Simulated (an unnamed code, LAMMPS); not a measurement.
## Molecular dynamics of liquid 1,4-dioxane at 340 K (182 atoms)

Aim: follow liquid 1,4-dioxane at 340 K (182 atoms) for a short time with forces from DFT, then look at structure and electrons in the last frame.

Calculated with the unnamed code; Kohn-Sham DFT, RPBE+D3(BJ), PAW (set soft_2), plane waves.

### 1. The starting structure

The cell holds 182 atoms: 52 C, 26 O and 104 H. Its edges and angles: a = 12.268 Å, b = 12.268 Å, c = 12.268 Å, α = 90.0°, β = 90.0°, γ = 90.0°. 13 1,4-dioxane placed at random, at 1.03 g/cm³; overlaps pushed apart, then 10 ps at 490 K with MMFF94 bonds, angles, torsions, charges and radii (Halgren, J. Comput. Chem. 17, 490 (1996)) in harmonic and 12-6 forms. Snapshot after 20 ps at 340 K and fixed volume.

Limits known from the start: The network of contacts between molecules at the start is that of the classical potential that made the cell. The density was typed from a rule of thumb and may lie off the real one at this temperature. Sampling is at Γ alone, for a cell whose shortest periodic width is 12 Å.

### 2. The classical run that made the cell

A classical potential makes the cell.

This step: classical MD, MMFF94 bonds, angles, torsions, charges and radii (Halgren, J. Comput. Chem. 17, 490 (1996)) in harmonic and 12-6 forms (LAMMPS 22 Jul 2025 - Update 4).

Contents of in.lmp:

```
# liquid 1,4-dioxane
units real
atom_style full
boundary p p p
bond_style harmonic
angle_style harmonic
dihedral_style opls
improper_style harmonic
special_bonds lj 0 0 0.5 coul 0 0 0.75
read_data data.lmp
neigh_modify delay 0 every 1 check yes one 4000
comm_modify cutoff 12.0
timestep 0.5
thermo_style custom step time temp pe press density
thermo_modify norm yes
# push overlapping molecules apart
pair_style soft 2.6
pair_coeff * * 0.0
variable a equal ramp(1,60)
fix ad all adapt 1 pair soft a * * v_a
velocity all create 490 862676 mom yes dist gaussian
fix lim all nve/limit 0.03
fix lan all langevin 490 490 50 862677 zero yes
thermo 1000
run 3000 post no
unfix ad
pair_style lj/cut/coul/long 9.0
pair_modify mix arithmetic tail yes
pair_coeff 1 1 0.0678 3.3680   # C
pair_coeff 2 2 0.0763 3.0430   # O
pair_coeff 3 3 0.0216 2.5400   # H
kspace_style pppm 1.0e-4
thermo 100
minimize 1e-5 1e-3 300 3000
# [... 15 lines left out ...]
compute msd all msd com yes
thermo 5000
fix md all nvt temp 340 340 100
run 20000 post no
print "== T340: mean square displacement over the hold $(c_msd[4]:%.2f) A^2"
unfix md
uncompute msd
write_dump all custom T340.dump id type xs ys zs modify sort id
```

On the command line:

```console
$ lmp -in in.lmp -log none -nocite
```

Numbers of over 12 decimals in the logs are rounded to 6 here.

Output:

```text
LAMMPS (22 Jul 2025 - Update 4)
Reading data file ...
  orthogonal box = (0 0 0) to (12.26837 12.26837 12.26837)
  182 atoms
  orthogonal box = (0 0 0) to (12.26837 12.26837 12.26837)
  182 bonds
  338 angles
  390 dihedrals
   Step          Time           Temp          PotEng         Press         Density
         0   0              490            0.88949844    -9677.2365      1.0300002
      1000   500            441.16197      1.9636796      17834.539      1.0300002
      2000   1000           443.62209      2.0847145      24240.043      1.0300002
      3000   1500           458.29394      2.0474033      36941.95       1.0300002
[... 29 lines left out ...]
   Step          Time           Temp          PotEng         Press         Density
[... 4 lines left out ...]
   Step          Time           Temp          PotEng         Press         Density
[... 2 lines left out ...]
     25000   24000          372.29846      3.996088      -1277.3305      1.0300002
     30000   29000          376.52056      3.9816766      7656.6874      1.0300002
     35000   34000          317.90947      4.066462       11814.501      1.0300002
     37000   36000          353.17091      3.9055487      8886.4282      1.0300002
== T340: mean square displacement over the hold 9.32 A^2
```

The input also reads data.lmp (atoms, bonds and types; not printed here).

### 3. Single point at the start

A single point comes first, to see the forces before anything moves.

Contents of input.yaml:

```yaml
crystal:
  lattice:
    - [12.26837, 0.0, 0.0]
    - [0.0, 12.26837, 0.0]
    - [0.0, 0.0, 12.26837]
  atoms:
    - { symbol: C, position: [0.8922, 0.28894, 0.58294] }
    - { symbol: C, position: [0.9107, 0.40224, 0.54852] }
    - { symbol: O, position: [0.93618, 0.41137, 0.43521] }
    - { symbol: C, position: [0.98544, 0.31824, 0.38994] }
    - { symbol: C, position: [0.04903, 0.24988, 0.47149] }
    - { symbol: O, position: [0.97699, 0.21079, 0.55409] }
    - { symbol: H, position: [0.81917, 0.2593, 0.54802] }
    - { symbol: H, position: [0.87139, 0.28127, 0.66951] }
    - { symbol: H, position: [0.97807, 0.43898, 0.59675] }
    - { symbol: H, position: [0.84108, 0.45061, 0.56364] }
    - { symbol: H, position: [0.04128, 0.34079, 0.33069] }
    - { symbol: H, position: [0.92181, 0.26408, 0.35317] }
    - { symbol: H, position: [0.09459, 0.18316, 0.43822] }
    - { symbol: H, position: [0.10382, 0.31379, 0.50846] }
    - { symbol: C, position: [0.32039, 0.25068, 0.13616] }
    - { symbol: C, position: [0.20421, 0.25639, 0.10304] }
    - { symbol: O, position: [0.16976, 0.37018, 0.10624] }
    - { symbol: C, position: [0.23851, 0.43091, 0.03571] }
    - { symbol: C, position: [0.36237, 0.41595, 0.06355] }
    - { symbol: O, position: [0.39336, 0.30652, 0.06707] }
    - { symbol: H, position: [0.34639, 0.16824, 0.14167] }
    - { symbol: H, position: [0.33799, 0.27691, 0.22116] }
    - { symbol: H, position: [0.15316, 0.21599, 0.16588] }
    - { symbol: H, position: [0.18947, 0.22831, 0.02044] }
    - { symbol: H, position: [0.20917, 0.51134, 0.03404] }
    - { symbol: H, position: [0.2252, 0.39129, 0.95636] }
    - { symbol: H, position: [0.41192, 0.45056, 0.9949] }
    - { symbol: H, position: [0.37422, 0.45294, 0.1431] }
    - { symbol: C, position: [0.6244, 0.8604, 0.11991] }
    - { symbol: C, position: [0.56162, 0.77318, 0.18461] }
    - { symbol: O, position: [0.5953, 0.76059, 0.29307] }
    - { symbol: C, position: [0.62816, 0.86454, 0.3375] }
    [... 144 atom lines left out ...]
    - { symbol: H, position: [0.34974, 0.56962, 0.66487] }
    - { symbol: H, position: [0.31394, 0.70675, 0.61364] }
    - { symbol: H, position: [0.56298, 0.54987, 0.45424] }
    - { symbol: H, position: [0.44093, 0.59793, 0.39362] }
    - { symbol: H, position: [0.43924, 0.39774, 0.42106] }
    - { symbol: H, position: [0.42705, 0.41305, 0.56099] }
kpoints:
  mp_grid: { grid: [1, 1, 1] }
hamiltonian:
  xc: rpbe
  dispersion: d3bj
scf:
  occupations: { method: gaussian, width: 0.05 }
output:
  forces: true
```

On the command line:

```console
$ dft run input.yaml --threads 4 --pin off --max-ram 8192MiB --backend cpu --events-out ev --progress --plain --runs-dir out
```

Output:

```text
Engine: dft, aarch64-unknown-linux-gnu
Pseudopotentials: kind: paw
Pseudopotential: C, paw, valence charge 4, recommended cutoff 420 eV (normal), C.paw
Pseudopotential: O, paw, valence charge 6, recommended cutoff 420 eV (normal), O.paw
Pseudopotential: H, paw, valence charge 1, recommended cutoff 420 eV (normal), H.paw
[... 5 lines on functional and potentials left out ...]
Crystal: 182 atoms, lattice volume = 1846.548 Å³
Basis set: ecut = 420 eV, 36137 PW (Γ), exchange–correlation on 180×180×180 points (8 copies of the dense FFT grid, shifted against one another)
Bands: 416, of which v1, the nominal top of the filled ones, is band 234 counted from 1 (233 counted from 0)
Symmetry: 1 space group operations
Space group: P1 (ITA 1), of the structure as read, at distance tolerance 1.2e-4 Å
k-points: 1
[... 9 lines on functional and potentials left out ...]
Initial density: superposition of atomic densities (neutral atoms: chi_scale 0, normalization atom), corrected by the library's trained network
Initial wavefunctions: pseudopotential atomic-orbital guess
Functional: x = rpbe, c = pbe(β = 0.066725)
SCF iter   1: F=—  HF=-29587.500670 eV  |F-HF|=—  |Δ(HF+E_count)|=         —  Δρ=9.13e-3  dr2=1.59e0  ethr=1.77e-3  ⟨swp⟩=6.0  Hψ=1918  notcnv=0  defer=32
preconditioner: auto → Resta (q_TF=auto, 2.170 Å⁻¹)  ε∞=2.3  [insulator: Δε(μ)=4.609 eV  Ē_g=16.576 eV  σ=0.050 eV  W_gap=1.00  n_scr=304 (ndim 8)  ℏωp=18.7 eV  f_vac=0.262  D(μ)=0.00/eV (n_scr^D=0)  ε∞_Penn≈2.3]
SCF iter   2: F=—  HF=-29587.221710 eV  |F-HF|=—  |Δ(HF+E_count)|=   2.79e-1  Δρ=4.90e-3  dr2=3.02e-1  ethr=3.40e-4  ⟨swp⟩=2.0  Hψ=613  notcnv=0  defer=178
SCF iter   3: F=—  HF=-29587.206211 eV  |F-HF|=—  |Δ(HF+E_count)|=   1.55e-2  Δρ=2.05e-3  dr2=8.37e-2  ethr=6.44e-5  ⟨swp⟩=2.0  Hψ=422  notcnv=0  defer=33
automatic band count: iteration 3 solves 271 bands in place of 416: the levels show a gap, and the empty bands left out lie too high to hold charge; the band table lists the bands solved (type scf.n_extra_bands for more)
SCF iter   4: F=—  HF=-29587.185436 eV  |F-HF|=—  |Δ(HF+E_count)|=   2.08e-2  Δρ=3.88e-4  dr2=3.38e-3  ethr=1.79e-5  ⟨swp⟩=3.0  Hψ=405  notcnv=0  defer=33
SCF iter   5: F=—  HF=-29587.181105 eV  |F-HF|=—  |Δ(HF+E_count)|=   4.33e-3  Δρ=1.89e-4  dr2=6.45e-4  ethr=7.23e-7  ⟨swp⟩=3.0  Hψ=470  notcnv=0  defer=33
SCF iter   6: F=—  HF=-29587.179947 eV  |F-HF|=—  |Δ(HF+E_count)|=   1.16e-3  Δρ=1.17e-4  dr2=2.05e-4  ethr=1.38e-7  ⟨swp⟩=2.0  Hψ=475  notcnv=0  defer=33
SCF iter   7: F=—  HF=-29587.179817 eV  |F-HF|=—  |Δ(HF+E_count)|=   1.30e-4  Δρ=2.08e-5  dr2=6.69e-6  ethr=4.39e-8  ⟨swp⟩=2.0  Hψ=473  notcnv=0  defer=33
SCF iter   8: F=—  HF=-29587.182799 eV  |F-HF|=—  |Δ(HF+E_count)|=   2.98e-3  Δρ=7.27e-6  dr2=9.27e-7  ethr=1.43e-9  ⟨swp⟩=2.0  Hψ=505  notcnv=0  defer=33
SCF iter   9: F=—  HF=-29587.182798 eV  |F-HF|=—  |Δ(HF+E_count)|=   8.56e-7  Δρ=3.33e-6  dr2=1.71e-7  ethr=1.98e-10  ⟨swp⟩=3.0  Hψ=472  notcnv=0  defer=33
SCF iter  10: F=-29587.182798 eV  HF=-29587.182798 eV  |F-HF|=2.21e-8  |Δ(HF+E_count)|=   1.04e-7  Δρ=8.96e-7  dr2=1.44e-8  ethr=2.14e-11  ⟨swp⟩=5.0  Hψ=915  notcnv=0
SCF 1 converged in 10 iterations: F = -29587.182798 eV  dr2 = 1.44e-8
  greatest PAW one-centre occupation: 0.868 electrons in one spin orbital (limit 2), on the O atom at site 103 (counted from 0), in its partial waves of l = 0
SCF converged after 10 iterations
Free energy (F): -29587.182798 eV
Harris-Foulkes:  -29587.182798 eV  (|F-HF|=2.21e-8)
Internal energy: -29587.182798 eV  (E = F + TS)
E sigma→0 (E₀):  -29587.182798 eV
Fermi energy:    1.833792 eV
--- Per-component energies (eV) ---
  E_band       = -3709.345480
  E_kinetic    = 10809.558255
  E_local      = -37842.405315  (includes V_loc(G=0)·N_el)
  E_nonlocal   = 2784.651646
  E_hartree    = 14318.759142
  E_xc         = -5394.162959
  E_vxc        = -6775.259920  (∫ρ·V_xc dr)
  E_paw        = -9433.436855  (= ΣΔE_a)
  E_vpaw       = -1323.322625  (= ΣTr[D̂ρ^β])
  E_aug_tail   = -0.084502  (compensation charges beyond the density's cutoff)
  E_ewald      = -4804.649550
  E_disp       = -24.098876  (pairwise vdW)
  E_core_change = -1.313783  (= ΣΔE_core)
  E_smearing   = -0.000000  (= −TS)
  E_closure    = 0.000000  (closes the sum)
  Σ components = -29587.182798   (vs F -29587.182798, Δ=0.00e0)
--- Forces (eV/Å), atoms counted from 1 ---
  atom   1  C      0.01525451    -1.39232305     0.55832771
  atom   2  C      1.94995831     0.44183201     0.02540007
  atom   3  O     -0.02366827     0.51941556    -0.15514860
  atom   4  C     -1.35891268    -2.28268174     0.61652051
  atom   5  C     -0.62511958     2.67128274     1.34346742
  atom   6  O      0.03679200    -0.22930742     0.63814021
  atom   7  H     -1.33642100    -0.46238632    -1.14695625
  atom   8  H      0.70613164     0.20689867     0.34680681
  atom   9  H     -0.08031843    -0.03966406    -0.07388027
  atom  10  H     -1.12960187     0.67001148     0.23818200
  atom  11  H      1.26682937     0.89739566    -1.80318729
  atom  12  H      0.19707418     0.29040892    -0.04237345
  atom  13  H      0.26915865    -0.58841258    -0.35312992
  atom  14  H      0.23203084    -0.85325970    -0.13488280
[...]
atom 181  H      0.91703280    -1.16551683    -0.62115678
  atom 182  H      0.46097159    -0.54720387     1.55905571
  max |Σ_I F_I| component: 1.91e-4 eV/Å
```

The job ended after 19 s (4 threads of Arm Neoverse V1, shared host; peak memory 2.4 GiB).

Reading the cycles: dr2 is the Hartree energy of the density residual (eV), the measure of convergence; HF is the Harris–Foulkes estimate of the energy, which meets the free energy F at convergence.

Numbers from this run:

- free energy: -29587.1828 eV
- free energy per atom: -162.5669 eV/atom
- SCF cycles: 10
- r.m.s. force component: 0.9245 eV/Å
- longest force: 4.056 eV/Å
- Fermi energy: 1.834 eV

The r.m.s. force component of 0.92 eV/Å sets the starting point.

Length of the force by element:

```csv
element,coordination,atoms,mean length of the force (eV/Å),spread,least,most
C,all,52,1.99,0.772,0.0484,4.06
H,all,104,1.10,0.694,0.116,3.94
O,all,26,1.29,0.649,0.279,2.57
```

(Part 1 of 3 ends here.)

[Logs are printed without paths, hosts, clocks, repeated set-up lines and the standing remarks that a program may print on its own settings, such as how far it seeks lower states.]

[Hosts, paths, dates, database ids (printed as entryN), source tags and the programs' standing remarks are cut or masked in the printed files.]

[The MMFF94 radii named for the starting cell were scaled by 0.96; in molecules described by MMFF94, hydrogen bound to N, O or S took a small fixed 12-6 site in their place.]
